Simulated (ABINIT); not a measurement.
Two runs on SnS (Pnma).

```xyz
8
Lattice="11.2000 0.0000 0.0000 0.0000 3.9870 0.0000 0.0000 0.0000 4.3340" Properties=species:S:1:pos:R:3 pbc="T T T"
Sn    1.3373    0.9968    0.5192
Sn    4.2627    2.9903    2.6862
Sn    6.9373    0.9968    1.6478
Sn    9.8627    2.9903    3.8148
S     9.5290    0.9968    2.0773
S     7.2710    2.9903    4.2443
S     3.9290    0.9968    0.0897
S     1.6710    2.9903    2.2567
```

The cell and positions come from the Crystallography Open Database and are kept as given unless a step says otherwise.

The first (ABINIT, G0W0 on PBE, norm-conserving files, 1×2×2 mesh, 108 bands, screening to 50.3 eV, Godby-Needs plasmon pole) moved the gap on the mesh from 1.03 eV to 1.23 eV.

Question: What gap does the second give (ABINIT, G0W0 on PBE, norm-conserving files, 1×2×2 mesh, 139 bands, screening to 68.6 eV, Godby-Needs plasmon pole)?

1.22 eV, that is −0.01 eV from the first. More bands and a higher cutoff deepen the correlation part, unequally for the two edges.

A denser mesh or path gives a starting gap of 0.84 eV: the GW mesh misses a band edge, so its gaps are not the fundamental one.

The 1×2×2 mesh is coarse for this cell, which bears on the long-range parts of exchange and screening.

Wall times in the study that this comes from, which may hold more runs than are used here (ABINIT, PBE, SnS, 8 atoms, cutoff 38 Ha), all on 4 MPI ranks of Arm Neoverse V2, shared host:

| run | k-mesh | bands | screening cutoff | frequencies | wall time |
| --- | --- | --- | --- | --- | --- |
| SCF | 2×4×4 | – | – | – | 3.5 min |
| states at fixed density | 1×2×2 | 521 | – | – | 9.4 min |
| screening | 1×2×2 | 108 | 1.9 Ha | plasmon pole | 53 s |
| G0W0 self-energy | 1×2×2 | 108 | 1.9 Ha | plasmon pole | 11 s |
| screening | 1×2×2 | 139 | 2.5 Ha | plasmon pole | 86 s |
| G0W0 self-energy | 1×2×2 | 139 | 2.5 Ha | plasmon pole | 15 s |

Each time is that of one step. Some steps read the files of earlier runs, which need not all be listed here.

[Paths, hosts, dates, memory and timing lines, banners, echoed tables and standing remarks are left out of the program output.]

[Logs are printed without paths, hosts, clocks, repeated set-up lines and the standing remarks that a program may print on its own settings, such as how far it seeks lower states.]

[Runs of the session that timed out or met a known fault of the program may be left out.]

[Hosts, paths, dates, database ids (printed as entryN), source tags and the programs' standing remarks are cut or masked in the printed files.]

[G0W0 gaps are taken among the corrected bands and points alone; a level outside them can change the order at an edge.]

[Where the unnamed code stands beside ABINIT at settings called matched, ABINIT's density can come from a denser mesh and the files from another edition; pairs whose starting gaps differed by over 0.03 eV were left out, so agreement reads better than it is.]
